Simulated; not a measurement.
# The vacancy V_O in Na3BrO (Pm-3m) at charge +1

Wanted: the geometry of V_O at charge +1 in Na3BrO (Pm-3m), and the states that it brings. We take a cell of 60 host atoms with 1 O taken out.

Main program and level: unnamed code; plane-wave PAW DFT, PBEsol; relaxation and single points of a defect supercell at fixed charge in a uniform background.

## (1) The structure

The cell holds 59 atoms: 36 Na, 12 Br and 11 O. Its edges and angles: a = 10.156 Å, b = 12.847 Å, c = 9.084 Å, α = 90.0°, β = 90.0°, γ = 108.4°. It derives from Na3BrO (space group Pm-3m). Nearest the centre at fractional (0.667, 0.417, 0.750): Na18 at 2.27 Å, Na9 at 2.27 Å, Na50 at 2.27 Å, Na24 at 2.27 Å, Na20 at 2.27 Å, Na46 at 2.27 Å, Br39 at 3.93 Å, Br54 at 3.93 Å. The cell carries charge +1.

Known beforehand: the electronic dielectric constant, 3.26, and the static one, 9.40, from a response run on this crystal (DFPT, PBEsol) at that run's own cell.

The cell's shortest repeat is 9.1 Å.

The total moment is held at 1 μB.

## (2) Relaxing the atoms, PBEsol

Random displacements of about 0.05 Å break the site symmetry at the start, so that the relaxation can reach a distorted minimum if there is one. Forces are taken at one point at (¼, ¼, ¼). The cell holds 1 electron fewer than the neutral one, with a uniform background that keeps it neutral on the whole. The electron count is odd, so at least one spin is unpaired; this run locks the moment at 1 μB.

File qp1_M1.relax/input.yaml:

```yaml
crystal:
  lattice:
    - [9.08406599, 4.54203299, 0.0]
    - [-9.08406599, 9.08406599, 0.0]
    - [0.0, 0.0, 9.08406599]
  atoms:
    - { symbol: Na, position: [0.16666667, 0.16666667, 0.25] }
    - { symbol: Na, position: [0.5, 0.0, 0.25] }
    - { symbol: Na, position: [0.83333333, 0.33333333, 0.25] }
    - { symbol: Na, position: [0.16666667, 0.41666667, 0.25] }
    - { symbol: Na, position: [0.5, 0.25, 0.25] }
    - { symbol: Na, position: [0.83333333, 0.08333333, 0.25] }
    - { symbol: Na, position: [0.0, 0.25, 0.0] }
    - { symbol: Na, position: [0.33333333, 0.08333333, 0.0] }
    - { symbol: Na, position: [0.66666667, 0.41666667, 0.0] }
    - { symbol: Br, position: [0.0, 0.0, 0.0] }
    - { symbol: Br, position: [0.33333333, 0.33333333, 0.0] }
    - { symbol: Br, position: [0.66666667, 0.16666667, 0.0] }
    - { symbol: O, position: [0.0, 0.25, 0.25] }
    - { symbol: O, position: [0.33333333, 0.08333333, 0.25] }
    - { symbol: O, position: [0.66666667, 0.41666667, 0.25] }
    - { symbol: Na, position: [0.16666667, 0.16666667, 0.75] }
    - { symbol: Na, position: [0.5, 0.0, 0.75] }
    - { symbol: Na, position: [0.83333333, 0.33333333, 0.75] }
    - { symbol: Na, position: [0.16666667, 0.41666667, 0.75] }
    - { symbol: Na, position: [0.5, 0.25, 0.75] }
    - { symbol: Na, position: [0.83333333, 0.08333333, 0.75] }
    - { symbol: Na, position: [0.0, 0.25, 0.5] }
    - { symbol: Na, position: [0.33333333, 0.08333333, 0.5] }
    - { symbol: Na, position: [0.66666667, 0.41666667, 0.5] }
    - { symbol: Br, position: [0.0, 0.0, 0.5] }
    - { symbol: Br, position: [0.33333333, 0.33333333, 0.5] }
    - { symbol: Br, position: [0.66666667, 0.16666667, 0.5] }
    - { symbol: O, position: [0.0, 0.25, 0.75] }
    - { symbol: O, position: [0.33333333, 0.08333333, 0.75] }
    - { symbol: Na, position: [0.16666667, 0.66666667, 0.25] }
    - { symbol: Na, position: [0.5, 0.5, 0.25] }
    - { symbol: Na, position: [0.83333333, 0.83333333, 0.25] }
    - { symbol: Na, position: [0.16666667, 0.91666667, 0.25] }
    - { symbol: Na, position: [0.5, 0.75, 0.25] }
    - { symbol: Na, position: [0.83333333, 0.58333333, 0.25] }
    - { symbol: Na, position: [0.0, 0.75, 0.0] }
    - { symbol: Na, position: [0.33333333, 0.58333333, 0.0] }
    - { symbol: Na, position: [0.66666667, 0.91666667, 0.0] }
    - { symbol: Br, position: [0.0, 0.5, 0.0] }
    - { symbol: Br, position: [0.33333333, 0.83333333, 0.0] }
    - { symbol: Br, position: [0.66666667, 0.66666667, 0.0] }
    - { symbol: O, position: [0.0, 0.75, 0.25] }
    - { symbol: O, position: [0.33333333, 0.58333333, 0.25] }
    - { symbol: O, position: [0.66666667, 0.91666667, 0.25] }
    - { symbol: Na, position: [0.16666667, 0.66666667, 0.75] }
    - { symbol: Na, position: [0.5, 0.5, 0.75] }
    - { symbol: Na, position: [0.83333333, 0.83333333, 0.75] }
    - { symbol: Na, position: [0.16666667, 0.91666667, 0.75] }
    - { symbol: Na, position: [0.5, 0.75, 0.75] }
    - { symbol: Na, position: [0.83333333, 0.58333333, 0.75] }
    - { symbol: Na, position: [0.0, 0.75, 0.5] }
    - { symbol: Na, position: [0.33333333, 0.58333333, 0.5] }
    - { symbol: Na, position: [0.66666667, 0.91666667, 0.5] }
    - { symbol: Br, position: [0.0, 0.5, 0.5] }
    - { symbol: Br, position: [0.33333333, 0.83333333, 0.5] }
    - { symbol: Br, position: [0.66666667, 0.66666667, 0.5] }
    - { symbol: O, position: [0.0, 0.75, 0.75] }
    - { symbol: O, position: [0.33333333, 0.58333333, 0.75] }
    - { symbol: O, position: [0.66666667, 0.91666667, 0.75] }
  host:
    repeats: [1, 2, 2]
    atoms:
      - { symbol: Na, position: [0.16666667, 0.33333333, 0.5] }
      - { symbol: Na, position: [0.5, 0.0, 0.5] }
      # ... 13 more atoms of the perfect host
total_charge: 1
basis:
  ecutwfc: 420
  xc_grid: 2
hamiltonian:
  xc: pbesol
kpoints:
  mp_grid: { grid: [1, 1, 1], shift: [0.25, 0.25, 0.25] }
magnetization:
  spin_polarized: true
  initial_magnetization: 1
  spin_locking: { lock_magnetization: hard }
scf:
  occupations: { method: fixed }
  max_iter: 60
output:
  forces: true
  charged_corrections:
    epsilon: 3.26
    static_epsilon: 9.4
    defect_position: [0.666667, 0.416667, 0.75]
relax:
  f_tol: 0.02
  max_steps: 80
  random_displacement: { amplitude: 0.05, seed: 5754 }
checkpoint:
  write: "../qp1_M1.relax.run"
  compress: false
  write_wavefunctions: true
  write_every: 100000
```

Launch:

```console
> dft run input.yaml --threads 4 --pin off --max-ram 14131MiB --backend cpu --events-out ev --progress --plain --runs-dir out
```

Numbers of over 12 decimals in the logs are rounded to 6 here.

What it wrote:

```text
[... repeated set-up lines and file paths are left out, and long positions are rounded to six places ...]
Engine: dft, aarch64-unknown-linux-gnu
Pseudopotentials: kind: paw
Pseudopotential: Na, paw, valence charge 9, recommended cutoff 420 eV (normal), Na.paw
Pseudopotential: Br, paw, valence charge 7, recommended cutoff 420 eV (normal), Br.paw
Pseudopotential: O, paw, valence charge 6, recommended cutoff 420 eV (normal), O.paw
Functional definition: PBEsol
  exchange = pbesol_x
  correlation = pbesol_c
Crystal: 59 atoms, lattice volume = 1124.429 Å³
Basis set: ecut = 420 eV, 22007 PW (Γ), exchange–correlation on 144×180×128 points (8 copies of the dense FFT grid, shifted against one another)
Bands: 296, of which v1, the nominal top of the filled ones, is band 237 counted from 1 (236 counted from 0)
Symmetry: 1 space group operations
k-points: 1
Non-local potential: Na, projectors of the file, l = 0: 3, l = 1: 2, l = 2: 1
Non-local potential: Br, projectors of the file, l = 0: 2, l = 1: 2, l = 2: 2
Non-local potential: O, projectors of the file, l = 0: 2, l = 1: 2, l = 2: 1
PAW form: soft (Blöchl's): semilocal exchange-correlation on the pseudo side does not see the compensation charge
PAW frozen core: Na, regenerated for the run's functional, and the local potential with it (the file was generated under x = pbe(κ = 0.804, μ = 0.219515), c = pbe(β = 0.066725))
PAW frozen core: Br, regenerated for the run's functional, and the local potential with it (the file was generated under x = pbe(κ = 0.804, μ = 0.219515), c = pbe(β = 0.066725))
PAW frozen core: O, regenerated for the run's functional, and the local potential with it (the file was generated under x = pbe(κ = 0.804, μ = 0.219515), c = pbe(β = 0.066725))
PAW one-centre angular grid: Na, 110 points (default); XC on 64 Gauss nodes
PAW one-centre angular grid: Br, 110 points (default); XC on 64 Gauss nodes
PAW one-centre angular grid: O, 110 points (default); XC on 64 Gauss nodes
Initial density: superposition of atomic densities (chi_scale 0.1, normalization cell, long waves kept (reshape's long-wave potential 0.41 eV rms))
Starting moments: Σ|m| = 1 μB on 59 of 59 sites
Initial wavefunctions: pseudopotential atomic-orbital guess
Functional: x = pbesol(κ = 0.804, μ = 0.123457), c = pbesol(β = 0.046)
SCF iter   1: F=—  HF=-92224.904240 eV  |F-HF|=—  |Δ(HF+E_count)|=         —  Δρ=3.88e-2 (↑3.66e-2 ↓3.88e-2)  dr2=7.63e1  dr2_m=5.26e-2  M=1.000 μB ∫|m|=1.045 μB  β_m=0.30  ethr=3.10e-3  ⟨swp⟩=5.0  Hψ=2002  notcnv=0  defer=110
preconditioner: auto → Resta (q_TF=auto, 2.362 Å⁻¹)  ε∞=3.6  [insulator: Δε(μ)=0.128 eV  Ē_g=8.852 eV  n_scr=252 (ndim 8)  ℏωp=14.1 eV  f_vac=0.000  ε∞_Penn≈3.6]
spin=Collinear: Resta preconditioning applied to the charge; magnetization (m = ρ↑ − ρ↓) channel mixes plain (no charge-response kernel on spin).
SCF iter   2: F=—  HF=-92206.123361 eV  |F-HF|=—  |Δ(HF+E_count)|=    1.88e1  Δρ=2.26e-2 (↑2.12e-2 ↓2.26e-2)  dr2=3.05e1  dr2_m=3.32e-2  M=1.000 μB ∫|m|=1.052 μB  β_m=0.51  ethr=3.10e-3  ⟨swp⟩=2.5  Hψ=1042  notcnv=0  defer=114
SCF iter   3: F=—  HF=-92194.426982 eV  |F-HF|=—  |Δ(HF+E_count)|=    1.17e1  Δρ=8.56e-3 (↑8.24e-3 ↓8.56e-3)  dr2=3.84e0  dr2_m=3.93e-3  M=1.000 μB ∫|m|=1.065 μB  β_m=0.58  ethr=3.10e-3  ⟨swp⟩=3.5  Hψ=900  notcnv=0  defer=114
SCF iter   4: F=—  HF=-92193.438557 eV  |F-HF|=—  |Δ(HF+E_count)|=   9.88e-1  Δρ=4.81e-3 (↑4.76e-3 ↓4.81e-3)  dr2=1.52e0  dr2_m=2.42e-4  M=1.000 μB ∫|m|=1.041 μB  β_m=0.59  ethr=8.11e-4  ⟨swp⟩=2.0  Hψ=823  notcnv=0  defer=113
SCF iter   5: F=—  HF=-92193.110621 eV  |F-HF|=—  |Δ(HF+E_count)|=   3.28e-1  Δρ=1.43e-3 (↑1.41e-3 ↓1.43e-3)  dr2=8.97e-2  dr2_m=1.90e-4  M=1.000 μB ∫|m|=1.037 μB  β_m=0.62  ethr=3.21e-4  ⟨swp⟩=2.5  Hψ=630  notcnv=0  defer=114
SCF iter   6: F=—  HF=-92193.120850 eV  |F-HF|=—  |Δ(HF+E_count)|=   1.02e-2  Δρ=7.87e-4 (↑7.07e-4 ↓7.87e-4)  dr2=2.49e-2  dr2_m=7.29e-5  M=1.000 μB ∫|m|=1.037 μB  β_m=0.66  ethr=1.90e-5  ⟨swp⟩=2.5  Hψ=786  notcnv=0  defer=115
SCF iter   7: F=—  HF=-92193.126964 eV  |F-HF|=—  |Δ(HF+E_count)|=   6.11e-3  Δρ=4.02e-4 (↑4.02e-4 ↓3.95e-4)  dr2=6.76e-3  dr2_m=9.86e-7  M=1.000 μB ∫|m|=1.036 μB  β_m=0.62  ethr=5.27e-6  ⟨swp⟩=2.5  Hψ=656  notcnv=0  defer=115
SCF iter   8: F=—  HF=-92193.128021 eV  |F-HF|=—  |Δ(HF+E_count)|=   1.06e-3  Δρ=7.85e-5 (↑7.85e-5 ↓7.65e-5)  dr2=2.80e-4  dr2_m=1.78e-7  M=1.000 μB ∫|m|=1.036 μB  β_m=0.77  ethr=1.43e-6  ⟨swp⟩=2.0  Hψ=640  notcnv=0  defer=115
SCF iter   9: F=—  HF=-92193.128374 eV  |F-HF|=—  |Δ(HF+E_count)|=   3.53e-4  Δρ=3.64e-5 (↑3.59e-5 ↓3.64e-5)  dr2=5.74e-5  dr2_m=3.13e-8  M=1.000 μB ∫|m|=1.037 μB  β_m=0.76  ethr=5.91e-8  ⟨swp⟩=2.0  Hψ=649  notcnv=0  defer=115
SCF iter  10: F=—  HF=-92193.128394 eV  |F-HF|=—  |Δ(HF+E_count)|=   1.99e-5  Δρ=2.87e-5 (↑2.82e-5 ↓2.87e-5)  dr2=3.39e-5  dr2_m=9.83e-9  M=1.000 μB ∫|m|=1.037 μB  β_m=0.64  ethr=1.21e-8  ⟨swp⟩=2.0  Hψ=649  notcnv=0  defer=115
SCF iter  11: F=-92193.128391 eV  HF=-92193.128392 eV  |F-HF|=1.51e-6  |Δ(HF+E_count)|=   1.69e-6  Δρ=8.92e-6 (↑8.78e-6 ↓8.92e-6)  dr2=3.22e-6  dr2_m=1.54e-9  M=1.000 μB ∫|m|=1.037 μB  ethr=2.11e-9  ⟨swp⟩=2.0  Hψ=1386  notcnv=0
SCF 1 converged in 11 iterations: F = -92193.128391 eV  dr2 = 3.22e-6
  greatest PAW one-centre occupation: 0.999 electrons in one spin orbital (limit 2), on the Na atom at site 5 (counted from 0), in its partial waves of l = 0
relax step   1: F+E_penalty+E_count = -92193.12839061 eV  Δ(F+E_penalty+E_count) = +0.000e0 eV  max|allowed force component| = 9.534e-1 eV/Å  Δτ_max = 0.0000 Å  (11 SCF iters, dr2 threshold 1.00e-5 eV, accepted)
[... the SCF cycles and remarks between the steps are left out from here to the last step ...]
relax step   2: F+E_penalty+E_count = -92193.76169901 eV  Δ(F+E_penalty+E_count) = -6.333e-1 eV  max|allowed force component| = 2.801e-1 eV/Å  Δτ_max = 0.1975 Å  (7 SCF iters, dr2 threshold 5.68e-5 eV, accepted)
relax step   3: F+E_penalty+E_count = -92193.84809025 eV  Δ(F+E_penalty+E_count) = -8.639e-2 eV  max|allowed force component| = 1.409e-1 eV/Å  Δτ_max = 0.0650 Å  (7 SCF iters, dr2 threshold 4.90e-6 eV, accepted)
relax step   4: F+E_penalty+E_count = -92193.86695507 eV  Δ(F+E_penalty+E_count) = -1.886e-2 eV  max|allowed force component| = 1.110e-2 eV/Å  Δτ_max = 0.0317 Å  (7 SCF iters, dr2 threshold 1.71e-6 eV, accepted)
iter 1 solved again at ethr=6.70e-11 eV; its pass at ethr=3.10e-3 eV (dr2=3.17e-7 eV) is discarded
SCF iter   1: F=—  HF=-92193.866955 eV  |F-HF|=—  |Δ(HF+E_count)|=         —  Δρ=2.98e-6 (↑2.97e-6 ↓2.98e-6)  dr2=3.19e-7  dr2_m=5.91e-10  M=1.000 μB ∫|m|=1.026 μB  β_m=0.30  ethr=6.70e-11  ⟨swp⟩=1.0  Hψ=1436  notcnv=0  defer=107
SCF iter   2: F=—  HF=-92193.866955 eV  |F-HF|=—  |Δ(HF+E_count)|=   1.22e-7  Δρ=2.06e-6 (↑2.06e-6 ↓2.04e-6)  dr2=1.63e-7  dr2_m=3.26e-10  M=1.000 μB ∫|m|=1.026 μB  β_m=0.56  ethr=6.70e-11  ⟨swp⟩=2.0  Hψ=594  notcnv=0  defer=107
SCF iter   3: F=-92193.866955 eV  HF=-92193.866955 eV  |F-HF|=5.84e-9  |Δ(HF+E_count)|=   1.95e-7  Δρ=1.19e-6 (↑1.16e-6 ↓1.19e-6)  dr2=6.96e-8  dr2_m=4.13e-11  M=1.000 μB ∫|m|=1.026 μB  ethr=2.11e-11  ⟨swp⟩=3.0  Hψ=1464  notcnv=0
SCF 5 converged in 3 iterations: F = -92193.866955 eV  dr2 = 6.96e-8
relax step   5: F+E_penalty+E_count = -92193.86695514 eV  Δ(F+E_penalty+E_count) = -7.305e-8 eV  max|allowed force component| = 1.111e-2 eV/Å  Δτ_max = 0.0000 Å  (3 SCF iters, accepted)
NSCF: frozen V_eff on 1 k-points
the band table was solved once a step of the walk had ended and its energy, with any forces and stress, was formed, with the checks that follow a solve (2527 applications of the Hamiltonian). They found nothing against the state; [...]
SCF converged after 3 iterations
Magnetization: 1.0000 μB (237.0000 up, 236.0000 down)
Absolute magnetization: 1.0264 μB (∫|ρ↑−ρ↓|, with the PAW one-centre terms)
Spin contamination: 0.0015 ħ² per cell (⟨S²⟩ above its minimum at these occupations)
Per-site moments (μB) at R_I (Å): [(0.000174538, 0.931798), (0.000181422, 0.933921), (7.803610505188913e-6, 0.937002), [... 56 left out ...]
Free energy (F): -92193.866955 eV
Harris-Foulkes:  -92193.866955 eV  (|F-HF|=5.84e-9)
Internal energy: -92193.866955 eV  (E = F + TS)
E sigma→0 (E₀):  -92193.866955 eV
Fermi energy:    4.561294 (↑ 4.561294, ↓ 3.474500) eV
--- Per-component energies (eV) ---
  E_band       = -7598.821536
  E_kinetic    = 7884.438095
  E_local      = -53957.549566  (includes V_loc(G=0)·N_el)
  E_nonlocal   = 5555.777442
  E_hartree    = 19463.881015
  E_xc         = -5340.547181
  E_vxc        = -4086.811193  (∫ρ·V_xc dr)
  E_paw        = -37225.647404  (= ΣΔE_a)
  E_vpaw       = -1922.454224  (= ΣTr[D̂ρ^β])
  E_aug_tail   = 0.025600  (compensation charges beyond the density's cutoff)
  E_ewald      = -28577.709343
  E_core_change = 3.464387  (= ΣΔE_core)
  E_smearing   = -0.000000  (= −TS)
  E_closure    = 0.000000  (closes the sum)
  E_deformation_potential = 11.322398  (in the stress; not in F)
  Σ components = -92193.866955   (vs F -92193.866955, Δ=0.00e0)
--- Forces (eV/Å), atoms counted from 1 ---
  atom   1  Na     0.00176724    -0.00484830     0.00308723
  atom   2  Na     0.00292450    -0.00269169    -0.00132268
  [... 6 atoms left out ...]
  atom   9  Na    -0.00019739     0.00017667     0.00190305
  [... 8 atoms left out ...]
  atom  18  Na     0.00508520     0.00235431    -0.00129409
  [... 1 atom left out ...]
  atom  20  Na    -0.00017161     0.00031632    -0.00106170
  [... 3 atoms left out ...]
  atom  24  Na    -0.00068130     0.00174035     0.00193217
  [... 14 atoms left out ...]
  atom  39  Br    -0.00384521     0.00129719     0.00612093
  [... 1 atom left out ...]
  atom  41  Br     0.00005983    -0.00496701    -0.00173733
  [... 4 atoms left out ...]
  atom  46  Na    -0.00542046    -0.00284374     0.00133831
  [... 3 atoms left out ...]
  atom  50  Na     0.00176750    -0.00012745     0.00019455
  [... 3 atoms left out ...]
  atom  54  Br    -0.00235949    -0.00512309    -0.00380503
  [... 1 atom left out ...]
  atom  56  Br     0.00188512    -0.00327308     0.00045921
  [... 3 atoms left out ...]
  max |Σ_I F_I| component: 7.79e-5 eV/Å
--- Charged-cell corrections in eV (Makov–Payne, q = +1.000 e, ε = 9.400) ---
  F (periodic)     = -92193.866955  (uncorrected; the corrections below are reported, never added to it)
  E_corr1          = +0.204511  (monopole, q²α_M/2εL)
  F Makov-Payne    = -92193.662444  (F + E_corr1; no measured alignment; for a localised charge, not one spread in a band: unchecked)
  no potential alignment in this run, which stands beside a crystal: run the host's input off dft write-host-input, and read the two finished runs by dft place-levels (neither reads a slab, a wire or a sheet, whose cell leaves a vacuum)
--- Band table (eV) ---
  k-point 0 ↑: bands = ["-47.0731", "-47.0710", "-47.0577", "-47.0576", [... 288 left out ...] "11.0782", "11.1193", "11.1436", "11.2091"]
  k-point 0 ↓: bands = ["-47.0596", "-47.0576", "-47.0438", "-47.0437", [... 288 left out ...] "11.1061", "11.1527", "11.1589", "11.2220"]
--- Relaxed structure (5 steps of the walk, 5 accepted, 0 SCFs on fresh bases) ---
  F+E_penalty+E_count = -92193.86695514 eV   max|allowed force component| = 1.111e-2 eV/Å
  atoms:
    - { symbol: Na, position: [0.167363, 0.164943, 0.249194] }
    - { symbol: Na, position: [0.499160, -0.001148, 0.249589] }
    [... 6 atoms left out ...]
    - { symbol: Na, position: [0.666708, 0.416888, 0.012023] }
    [... 8 atoms left out ...]
    - { symbol: Na, position: [0.845400, 0.325776, 0.749568] }
    [... 1 atom left out ...]
    - { symbol: Na, position: [0.488884, 0.237890, 0.749546] }
    [... 3 atoms left out ...]
    - { symbol: Na, position: [0.666402, 0.416279, 0.486874] }
    [... 14 atoms left out ...]
    - { symbol: Br, position: [-0.011370, 0.496672, -0.009449] }
    [... 1 atom left out ...]
    - { symbol: Br, position: [0.665040, 0.658524, -0.008679] }
    [... 4 atoms left out ...]
    - { symbol: Na, position: [0.487723, 0.507546, 0.749178] }
    [... 3 atoms left out ...]
    - { symbol: Na, position: [0.844255, 0.595415, 0.749135] }
    [... 3 atoms left out ...]
    - { symbol: Br, position: [-0.011598, 0.496595, 0.508239] }
    [... 1 atom left out ...]
    - { symbol: Br, position: [0.665083, 0.658724, 0.507575] }
    [... 3 atoms left out ...]
```

Run time: 2.4 min. Hardware: 4 threads of Arm Neoverse V1, shared host; peak memory 3.5 GiB.

Relaxation path:

```tsv
step	energy less that of the first step (eV)	largest force component (eV/Å)
1	0.0000	0.9534
2	-0.6333	0.2801
3	-0.7197	0.1409
4	-0.7386	0.0111
5	-0.7386	0.0111
```

The atoms that moved most (Å, from the sites as typed, ahead of the random displacement, the mean shift of all atoms taken out):

```tsv
atom	dx	dy	dz	length
Na46	-0.179	0.013	-0.003	0.180
Na18	0.179	-0.014	0.001	0.180
Na20	0.010	-0.161	0.001	0.161
Na50	-0.010	0.159	-0.003	0.160
Br54	-0.074	-0.084	0.080	0.137
Br11	0.074	0.083	-0.079	0.136
Br39	-0.072	-0.082	-0.081	0.136
Br26	0.071	0.081	0.080	0.134
```

The largest force component ends at 0.0111 eV/Å, within the tolerance of 0.02 eV/Å. The energy fell by 0.74 eV, counted from the randomly displaced start.

The atoms nearest to the centre after the run:

```tsv
atom	distance (Å)
Na9	2.380
Na24	2.390
Na50	2.430
Na20	2.432
Na18	2.449
Na46	2.451
Br39	3.795
Br11	3.795
Br54	3.799
Br26	3.803
Br12	3.805
Br41	3.807
Br27	3.814
Br56	3.815
```

[end of part 1 of 2]

[Logs are printed without paths, hosts, clocks, repeated set-up lines and the standing remarks that a program may print on its own settings, such as how far it seeks lower states.]

[Hosts, paths, dates, database ids (printed as entryN), source tags and the programs' standing remarks are cut or masked in the printed files.]

[A defect's name tells the site on which it was built; relaxed atoms can leave that site.]

[For some hosts the program warned that the k-mesh of the response run may be too coarse for force constants and the static dielectric constant; such warnings are not shown here.]
